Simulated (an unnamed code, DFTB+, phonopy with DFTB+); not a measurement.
# YZn (Fm-3m): a ladder of cost for phonons

Wanted: phonons of YZn (Fm-3m) from tight binding beside DFT, with their cost.

Main program and level: unnamed code; DFT LDA, scalar-relativistic, plane waves, PAW (first level).

### Step 1. Set-up

It takes space group Fm-3m (No. 225, cubic). Conventional cell: a = 5.926 Å, b = 5.926 Å, c = 5.926 Å, α = 90.00°, β = 90.00°, γ = 90.00°. Y has 6 Zn at 2.96 Å nearest. Nearest to Zn lie 6 Y at 2.96 Å. Farther neighbours are not listed.

As a file:

```cif
data_structure
_symmetry_space_group_name_H-M 'Fm-3m'
_symmetry_Int_Tables_number 225
_cell_length_a 5.9260
_cell_length_b 5.9260
_cell_length_c 5.9260
_cell_angle_alpha 90.000
_cell_angle_beta 90.000
_cell_angle_gamma 90.000
_cell_volume 208.10
loop_
_atom_site_label
_atom_site_type_symbol
_atom_site_symmetry_multiplicity
_atom_site_Wyckoff_symbol
_atom_site_fract_x
_atom_site_fract_y
_atom_site_fract_z
_atom_site_occupancy
Y1 Y 4 a 0.00000 0.00000 0.00000 1
Zn1 Zn 4 b 0.00000 0.50000 0.00000 1
```

### Step 2. A probe with smearing

A cheap run with smearing and empty bands tells whether the crystal has a gap, which sets the smearing width and the k meshes later on.

input.yaml

```yaml
crystal:
  lattice:
    - [-2.962987, 0.0, 2.962987]
    - [0.0, 2.962987, 2.962987]
    - [-2.962987, 2.962987, 0.0]
  atoms:
    - { symbol: "Y", position: [0.0, 0.0, 0.0] }
    - { symbol: Zn, position: [0.5, 0.5, 0.5] }
kpoints:
  mp_grid: { grid: [6, 6, 6] }
hamiltonian:
  xc: lda
scf:
  occupations: { method: gaussian, width: 0.1 }
output:
  forces: true
  stress: true
  eigenvalues: true
```

The run is started by

```sh
> dft run input.yaml --threads 2 --pin off --max-ram 5120MiB --backend cpu --events-out ev --progress --plain --runs-dir out
```

Numbers of over 12 decimals in the logs are rounded to 6 here.

The program printed:

```text
Engine: dft, x86_64-unknown-linux-gnu
Pseudopotentials: kind: paw
Pseudopotential: Y, paw, valence charge 11, recommended cutoff 420 eV (normal), Y.paw
Pseudopotential: Zn, paw, valence charge 12, recommended cutoff 420 eV (normal), Zn.paw
Functional definition: SPW92
  exchange = slater_x
  correlation = pw_c
Crystal: 2 atoms, lattice volume = 52.026 Å³
Basis set: ecut = 420 eV, 965 PW (Γ)
Bands: 16, of which v1, the nominal top of the filled ones, is band 12 counted from 1 (11 counted from 0)
Symmetry: 48 space group operations
Space group: Fm-3m (ITA 225), of the structure as read, at distance tolerance 3.7e-5 Å
k-points: 16 of 216
Non-local potential: Y, projectors of the file, l = 0: 3, l = 1: 2, l = 2: 2, l = 3: 1
Non-local potential: Zn, projectors of the file, l = 0: 2, l = 1: 2, l = 2: 3, l = 3: 1
PAW form: soft (Blöchl's): semilocal exchange-correlation on the pseudo side does not see the compensation charge
[...]
E_ewald      = -1825.693926
  E_core_change = 1.886727  (= ΣΔE_core)
  E_smearing   = -0.014593  (= −TS)
  E_closure    = 0.000000  (closes the sum)
  Σ components = -6991.846847   (vs F -6991.846847, Δ=0.00e0)
--- Forces (eV/Å), atoms counted from 1 ---
  atom   1  Y      0.00000000     0.00000000    -0.00000000
  atom   2  Zn    -0.00000000    -0.00000000    -0.00000000
  max |Σ_I F_I| component: 5.60e-29 eV/Å
--- Stress (GPa, compression-positive) ---
       -4.596587      -0.000000      -0.000000
       -0.000000      -4.596587      -0.000000
        0.000000      -0.000000      -4.596587
  P = ⅓ Tr σ = -4.5966 GPa (-45.966 kbar)
--- Band table (eV; the first three rows and the last of 16) ---
  k-point 0: bands = [... 8 lower, 1.1468, 1.8727, 9.9587, 9.9587, 9.9587, 10.9467, 10.9467, 13.2254]
  k-point 1: bands = [... 8 lower, 1.1645, 2.2918, 9.1069, 9.7140, 9.7140, 10.5526, 10.5526, 12.4806]
  k-point 2: bands = [... 8 lower, 1.2028, 3.4540, 7.2585, 8.7964, 8.7964, 11.1867, 11.1867, 12.1147]
  k-point 15: bands = [... 8 lower, 1.2526, 4.3884, 7.6403, 8.0032, 8.7171, 11.5301, 12.2067, 12.2257]
[key lines of the parts left out:]
SCF converged after 8 iterations
Free energy (F): -6991.846847 eV
Fermi energy:    8.296571 eV
```

Elapsed: 0.56 s, on 2 threads of Intel Xeon Platinum 8488C (Sapphire Rapids), shared host; peak memory 0.35 GiB; 0.94 s of CPU time.

Numbers from this step:

| Property | Result |
| --- | --- |
| pressure | -4.597 GPa |
| volume per atom | 26.01 Å³ |
| gap on the k-mesh | 0 eV |

No gap opens on this mesh, so smearing is kept; the start stands at -4.6 GPa.

### Step 3. Relaxing the cell and atoms

Harmonic phonons need atoms free of forces, and the cell at zero pressure is wanted, so the reference level first brings cell and atoms to rest.

input.yaml, the sections that differ from step 2:

```yaml
kpoints:
  mp_grid: { grid: [10, 10, 10] }
output:
  forces: true
  stress: true
  eigenvalues: true
  write_density: true
  write_potential: true
  elf: true
  volumetric_format: npy
relax:
  adjacent_minimum: "off"
  f_tol: 0.005
  max_steps: 80
  cell: { stress_tol: 0.05 }
# crystal, hamiltonian, scf: as in step 2
```

The program printed:

```text
[...]
Crystal: 2 atoms, lattice volume = 52.026 Å³
Basis set: ecut = 420 eV, 965 PW (Γ)
Bands: 16, of which v1, the nominal top of the filled ones, is band 12 counted from 1 (11 counted from 0)
Symmetry: 48 space group operations
[...]
k-points: 47 of 1000
[...]
SCF iter   1: F=—  HF=-6991.858150 eV  |F-HF|=—  |Δ(HF+E_count)|=         —  Δρ=4.47e-3  dr2=5.46e-3  ethr=1.77e-3  ⟨swp⟩=5.7  Hψ=3652  notcnv=0
[...]
SCF iter   8: F=-6991.855611 eV  HF=-6991.855611 eV  |F-HF|=2.27e-9  |Δ(HF+E_count)|=   9.99e-8  Δρ=2.78e-6  dr2=2.12e-9  ethr=4.35e-10  ⟨swp⟩=8.4  Hψ=4290  notcnv=0
SCF 1 converged in 8 iterations: F = -6991.855611 eV  dr2 = 2.12e-9
[...]
relax step   1: F+E_penalty+E_count = -6991.85561068 eV  Δ(F+E_penalty+E_count) = +0.000e0 eV  max|allowed force component| = 4.224e-29 eV/Å  Δτ_max = 0.0000 Å  P = -4.553 GPa  Ω = 52.026 Å³  (8 SCF iters, dr2 threshold 1.00e-7 eV, accepted)
[...]
relax step   2: F+E_penalty+E_count = -6991.90576634 eV  Δ(F+E_penalty+E_count) = -5.016e-2 eV  max|allowed force component| = 1.989e-29 eV/Å  Δτ_max = 0.0000 Å  P = +2.819 GPa  Ω = 45.799 Å³  energy of the carried Pulay correction = +5.067e-4 eV  (7 SCF iters, dr2 threshold 2.00e-7 eV, accepted)
[...]
relax step   4: F+E_penalty+E_count = -6991.92189892 eV  Δ(F+E_penalty+E_count) = -3.346e-4 eV  max|allowed force component| = 1.231e-28 eV/Å  Δτ_max = 0.0000 Å  P = -0.023 GPa  Ω = 47.735 Å³  energy of the carried Pulay correction = +3.423e-4 eV  (5 SCF iters, dr2 threshold 2.00e-7 eV, accepted)
[...]
relax step   5: F+E_penalty+E_count = -6991.92160603 eV  Δ(F+E_penalty+E_count) = +2.929e-4 eV  max|allowed force component| = 7.100e-29 eV/Å  Δτ_max = 0.0000 Å  P = -0.027 GPa  Ω = 47.735 Å³  stress off target by 2.71e-2 GPa  SCF on the basis re-selected at this cell (its energy is not comparable with the rows above)  (6 SCF iters)
basis re-selected at this cell: Δ(F+E_penalty+E_count) = +2.929e-4 eV, ΔP = -0.004 GPa vs the last step (what re-selecting the basis moved, of the pressure what is left beyond the Pulay correction that the steps carried, after the strain that the cell walked since its last selection, with what the two solves' SCF thresholds leave and, on support functions, any second-order correction that the steps lacked; it is no m [...]
SCF converged after 6 iterations
Free energy (F): -6991.921606 eV
[...]
Internal energy: -6991.911162 eV  (E = F + TS)
E sigma→0 (E₀):  -6991.916384 eV
Entropy (-TS):   -0.010444 eV (-5.222 meV/atom)
Fermi energy:    9.320929 eV
[...]
--- Stress (GPa, compression-positive) ---
       -0.027063      -0.000000      -0.000000
       -0.000000      -0.027063       0.000000
       -0.000000       0.000000      -0.027063
  P = ⅓ Tr σ = -0.0271 GPa (-0.271 kbar)
--- Band table (eV; the first three rows and the last of 47) ---
  k-point 0: bands = [... 8 lower, 1.9813, 2.5837, 11.0468, 11.0468, 11.0468, 12.1859, 12.1859, 14.5302]
  k-point 1: bands = [... 8 lower, 1.9899, 2.7512, 10.6882, 11.0310, 11.0310, 11.8207, 11.8207, 14.1968]
  k-point 2: bands = [... 8 lower, 2.0128, 3.2387, 9.7800, 10.5755, 10.5755, 11.7939, 11.7939, 13.7023]
  k-point 46: bands = [... 8 lower, 2.1147, 5.3425, 8.6558, 8.8496, 9.4653, 13.0164, 13.4899, 13.5923]
--- Relaxed structure (4 steps of the walk, 4 accepted, 1 SCFs on fresh bases) ---
  F+E_penalty+E_count = -6991.92160603 eV   max|allowed force component| = 7.100e-29 eV/Å   (the final SCF, on the basis selected at the relaxed cell)
  cell:  # Å, volume = 47.7355 Å³
    - [-2.879190, 0, 2.879190]
    - [0, 2.879190, 2.879190]
    - [-2.879190, 2.879190, 0]
  atoms:
    - { symbol: Y, position: [0, 0, 0] }
    - { symbol: Zn, position: [0.500000, 0.500000, 0.500000] }
```

Elapsed: 5 s, on 2 threads; peak memory 0.43 GiB; 9.4 s of CPU time.

Step by step:

| step | energy less that of the first step (eV) | largest force component (eV/Å) | pressure (GPa) | volume (Å³) |
| --- | --- | --- | --- | --- |
| 1 | 0.0000 | 0.0000 | -4.55 | 52.03 |
| 2 | -0.0502 | 0.0000 | 2.82 | 45.80 |
| 3 | -0.0660 | 0.0000 | -0.36 | 48.00 |
| 4 | -0.0663 | 0.0000 | -0.02 | 47.74 |
| 5* | -0.0660 | 0.0000 | -0.03 | 47.74 |

Relaxation steps marked * repeat the geometry before them on a plane-wave basis chosen anew for their cell, so energy and pressure can jump there.

The run keeps the 48 symmetry operations that it works with, so distortions that break them were not tested.

| conventional cell, symmetrised | before | after | change |
| --- | --- | --- | --- |
| a (Å) | 5.926 | 5.758 | -2.8 % |
| b (Å) | 5.926 | 5.758 | -2.8 % |
| c (Å) | 5.926 | 5.758 | -2.8 % |
| volume (Å³/atom) | 26.01 | 23.87 | -8.2 % |

The relaxed structure:

```xyz
2
Lattice="-2.8792 0.0000 2.8792 0.0000 2.8792 2.8792 -2.8792 2.8792 0.0000" Properties=species:S:1:pos:R:3 pbc="T T T"
Y     0.0000    0.0000    0.0000
Zn   -2.8792    2.8792    2.8792
```

Worked out from the results:

- pressure: -0.02706 GPa
- volume per atom: 23.87 Å³

### Step 4. Relaxation

The relaxed cell has no gap, so the search is taken up again with smearing on a denser mesh.

input.yaml, the sections that differ from step 3:

```yaml
crystal:
  lattice:
    - [-2.879190122, 0.0, 2.879190122]
    - [0.0, 2.879190122, 2.879190122]
    - [-2.879190122, 2.879190122, 0.0]
  atoms:
    - { symbol: "Y", position: [0.0, 0.0, 0.0] }
    - { symbol: Zn, position: [0.5, 0.5, 0.5] }
kpoints:
  mp_grid: { grid: [12, 12, 12] }
# hamiltonian, scf, output, relax: as in step 3
```

The program printed:

```text
[...]
Crystal: 2 atoms, lattice volume = 47.735 Å³
Basis set: ecut = 420 eV, 941 PW (Γ)
Bands: 16, of which v1, the nominal top of the filled ones, is band 12 counted from 1 (11 counted from 0)
Symmetry: 48 space group operations
[...]
k-points: 72 of 1728
[...]
SCF iter   1: F=—  HF=-6991.925796 eV  |F-HF|=—  |Δ(HF+E_count)|=         —  Δρ=4.50e-3  dr2=6.36e-3  ethr=1.77e-3  ⟨swp⟩=5.6  Hψ=5602  notcnv=0
[...]
SCF iter   7: F=-6991.922661 eV  HF=-6991.922661 eV  |F-HF|=9.93e-8  |Δ(HF+E_count)|=   1.60e-6  Δρ=1.67e-5  dr2=7.00e-8  ethr=4.35e-10  ⟨swp⟩=7.2  Hψ=7092  notcnv=0
SCF 1 converged in 7 iterations: F = -6991.922661 eV  dr2 = 7.00e-8
[...]
relax step   1: F+E_penalty+E_count = -6991.92266126 eV  Δ(F+E_penalty+E_count) = +0.000e0 eV  max|allowed force component| = 2.293e-29 eV/Å  Δτ_max = 0.0000 Å  P = +0.006 GPa  Ω = 47.735 Å³  (7 SCF iters, dr2 threshold 1.00e-7 eV, accepted)
[...]
SCF 2 converged in 5 iterations: F = -6991.922661 eV  dr2 = 8.46e-12
relax step   2: F+E_penalty+E_count = -6991.92266133 eV  Δ(F+E_penalty+E_count) = -6.888e-8 eV  max|allowed force component| = 3.471e-29 eV/Å  Δτ_max = 0.0000 Å  P = +0.006 GPa  Ω = 47.735 Å³  stress off target by 5.99e-3 GPa  SCF on the basis re-selected at this cell (its energy is not comparable with the rows above)  (5 SCF iters)
basis re-selected at this cell: Δ(F+E_penalty+E_count) = -6.888e-8 eV, ΔP = +0.000 GPa vs the last step (what re-selecting the basis moved, of the pressure what is left beyond the Pulay correction that the steps carried, after the strain that the cell walked since its last selection, with what the two solves' SCF thresholds leave and, on support functions, any second-order correction that the steps lacked; it is no m [...]
SCF converged after 5 iterations
Free energy (F): -6991.922661 eV
[...]
Internal energy: -6991.911542 eV  (E = F + TS)
E sigma→0 (E₀):  -6991.917102 eV
Entropy (-TS):   -0.011119 eV (-5.559 meV/atom)
Fermi energy:    9.310533 eV
[...]
--- Stress (GPa, compression-positive) ---
        0.005994      -0.000000      -0.000000
       -0.000000       0.005994      -0.000000
       -0.000000       0.000000       0.005994
  P = ⅓ Tr σ = 0.0060 GPa (0.060 kbar)
--- Band table (eV; the first three rows and the last of 72) ---
  k-point 0: bands = [... 8 lower, 1.9843, 2.5848, 11.0459, 11.0459, 11.0459, 12.1852, 12.1852, 14.5322]
  k-point 1: bands = [... 8 lower, 1.9903, 2.7014, 10.7933, 11.0455, 11.0455, 11.8979, 11.8979, 14.2855]
  k-point 2: bands = [... 8 lower, 2.0069, 3.0440, 10.1244, 10.7847, 10.7847, 11.7178, 11.7178, 13.8480]
  k-point 71: bands = [... 8 lower, 2.1177, 5.4119, 8.7325, 8.7325, 9.2770, 13.3000, 13.3000, 13.5908]
--- Relaxed structure (1 steps of the walk, 1 accepted, 1 SCFs on fresh bases) ---
[...]
cell:  # Å, volume = 47.7355 Å³
    - [-2.879190122, 0.0, 2.879190122]
    - [0.0, 2.879190122, 2.879190122]
    - [-2.879190122, 2.879190122, 0.0]
  atoms:
    - { symbol: Y, position: [0.0, 0.0, 0.0] }
    - { symbol: Zn, position: [0.5, 0.5, 0.5] }
```

It took 2.8 s on 2 threads; peak memory 0.43 GiB.

Little changed from the start: no atom moved by 0.005 Å and no cell edge by 0.1 %.

Worked out from the results:

| Quantity | Value |
| --- | --- |
| pressure | 0.005994 GPa |

### Step 5. Tight relaxation

Linear response wants forces and stress near zero, so the relaxation is tightened. Mesh or smearing change with it, which can move the cell a little.

input.yaml, the sections that differ from step 4:

```yaml
scf:
  occupations: { method: methfessel_paxton, width: 0.15 }
output:
  forces: true
  stress: true
  eigenvalues: true
relax:
  adjacent_minimum: "off"
  f_tol: 0.001
  max_steps: 60
  cell: { stress_tol: 0.01 }
# crystal, kpoints, hamiltonian: as in step 4
```

The program printed:

```text
[...]
Crystal: 2 atoms, lattice volume = 47.735 Å³
Basis set: ecut = 420 eV, 941 PW (Γ)
Bands: 16, of which v1, the nominal top of the filled ones, is band 12 counted from 1 (11 counted from 0)
Symmetry: 48 space group operations
[...]
k-points: 72 of 1728
[...]
SCF iter   1: F=—  HF=-6991.920197 eV  |F-HF|=—  |Δ(HF+E_count)|=         —  Δρ=4.53e-3  dr2=6.48e-3  ethr=1.77e-3  ⟨swp⟩=5.4  Hψ=5488  notcnv=0
[...]
SCF iter   7: F=-6991.917014 eV  HF=-6991.917014 eV  |F-HF|=9.25e-8  |Δ(HF+E_count)|=   1.60e-6  S|Δr|=    0.00e0  Δρ=1.58e-5  dr2=6.51e-8  ethr=4.35e-10  ⟨swp⟩=3.7  Hψ=4653  notcnv=0
SCF 1 converged in 7 iterations: F = -6991.917014 eV  dr2 = 6.51e-8
[...]
relax step   1: F+E_penalty+E_count = -6991.91701390 eV  Δ(F+E_penalty+E_count) = +0.000e0 eV  max|allowed force component| = 1.870e-29 eV/Å  Δτ_max = 0.0000 Å  P = +0.004 GPa  Ω = 47.735 Å³  (7 SCF iters, dr2 threshold 1.00e-7 eV, accepted)
[...]
SCF 2 converged in 6 iterations: F = -6991.917014 eV  dr2 = 3.14e-13
relax step   2: F+E_penalty+E_count = -6991.91701396 eV  Δ(F+E_penalty+E_count) = -6.462e-8 eV  max|allowed force component| = 3.325e-29 eV/Å  Δτ_max = 0.0000 Å  P = +0.004 GPa  Ω = 47.735 Å³  stress off target by 3.85e-3 GPa  SCF on the basis re-selected at this cell (its energy is not comparable with the rows above)  (6 SCF iters)
[...]
SCF converged after 6 iterations
Stability not checked: this state was not tested for a lower state beside it, because cold or Methfessel-Paxton smearing, or corrected tetrahedra, fill the levels in a way that the test cannot read (fill_not_monotonic; see scf.lower_state_search)
Free energy (F): -6991.917014 eV
[...]
Internal energy: -6991.916924 eV  (E = F + TS)
E sigma→0 (E₀):  -6991.916991 eV
Entropy (-TS):   -0.000090 eV (-0.045 meV/atom)
Fermi energy:    9.308628 eV
[...]
--- Stress (GPa, compression-positive) ---
        0.003850       0.000000      -0.000000
        0.000000       0.003850      -0.000000
        0.000000      -0.000000       0.003850
  P = ⅓ Tr σ = 0.0039 GPa (0.039 kbar)
--- Band table (eV; the first three rows and the last of 72) ---
  k-point 0: bands = [... 8 lower, 1.9841, 2.5847, 11.0447, 11.0447, 11.0447, 12.1836, 12.1836, 14.5319]
  k-point 1: bands = [... 8 lower, 1.9901, 2.7013, 10.7923, 11.0443, 11.0443, 11.8965, 11.8965, 14.2852]
  k-point 2: bands = [... 8 lower, 2.0068, 3.0439, 10.1236, 10.7836, 10.7836, 11.7164, 11.7164, 13.8474]
  k-point 71: bands = [... 8 lower, 2.1176, 5.4115, 8.7322, 8.7322, 9.2764, 13.2989, 13.2989, 13.5890]
--- Relaxed structure (1 steps of the walk, 1 accepted, 1 SCFs on fresh bases) ---
[...]
cell:  # Å, volume = 47.7355 Å³
    - [-2.879190122, 0.0, 2.879190122]
    - [0.0, 2.879190122, 2.879190122]
    - [-2.879190122, 2.879190122, 0.0]
  atoms:
    - { symbol: Y, position: [0.0, 0.0, 0.0] }
    - { symbol: Zn, position: [0.5, 0.5, 0.5] }
```

Elapsed: 2.8 s, on 2 threads; peak memory 0.43 GiB.

Little changed from the start: no atom moved by 0.005 Å and no cell edge by 0.1 %.

Worked out from the results:

* pressure: 0.003850 GPa

The pressure is down to 0.004 GPa, small enough for phonons.

(Continued in part 2 of 4.)

[Host names and launcher messages were left out of these logs when they were recorded.]

[Logs are printed without paths, hosts, clocks, repeated set-up lines and the standing remarks that a program may print on its own settings, such as how far it seeks lower states.]

[Hosts, paths, dates, database ids (printed as entryN), source tags and the programs' standing remarks are cut or masked in the printed files.]
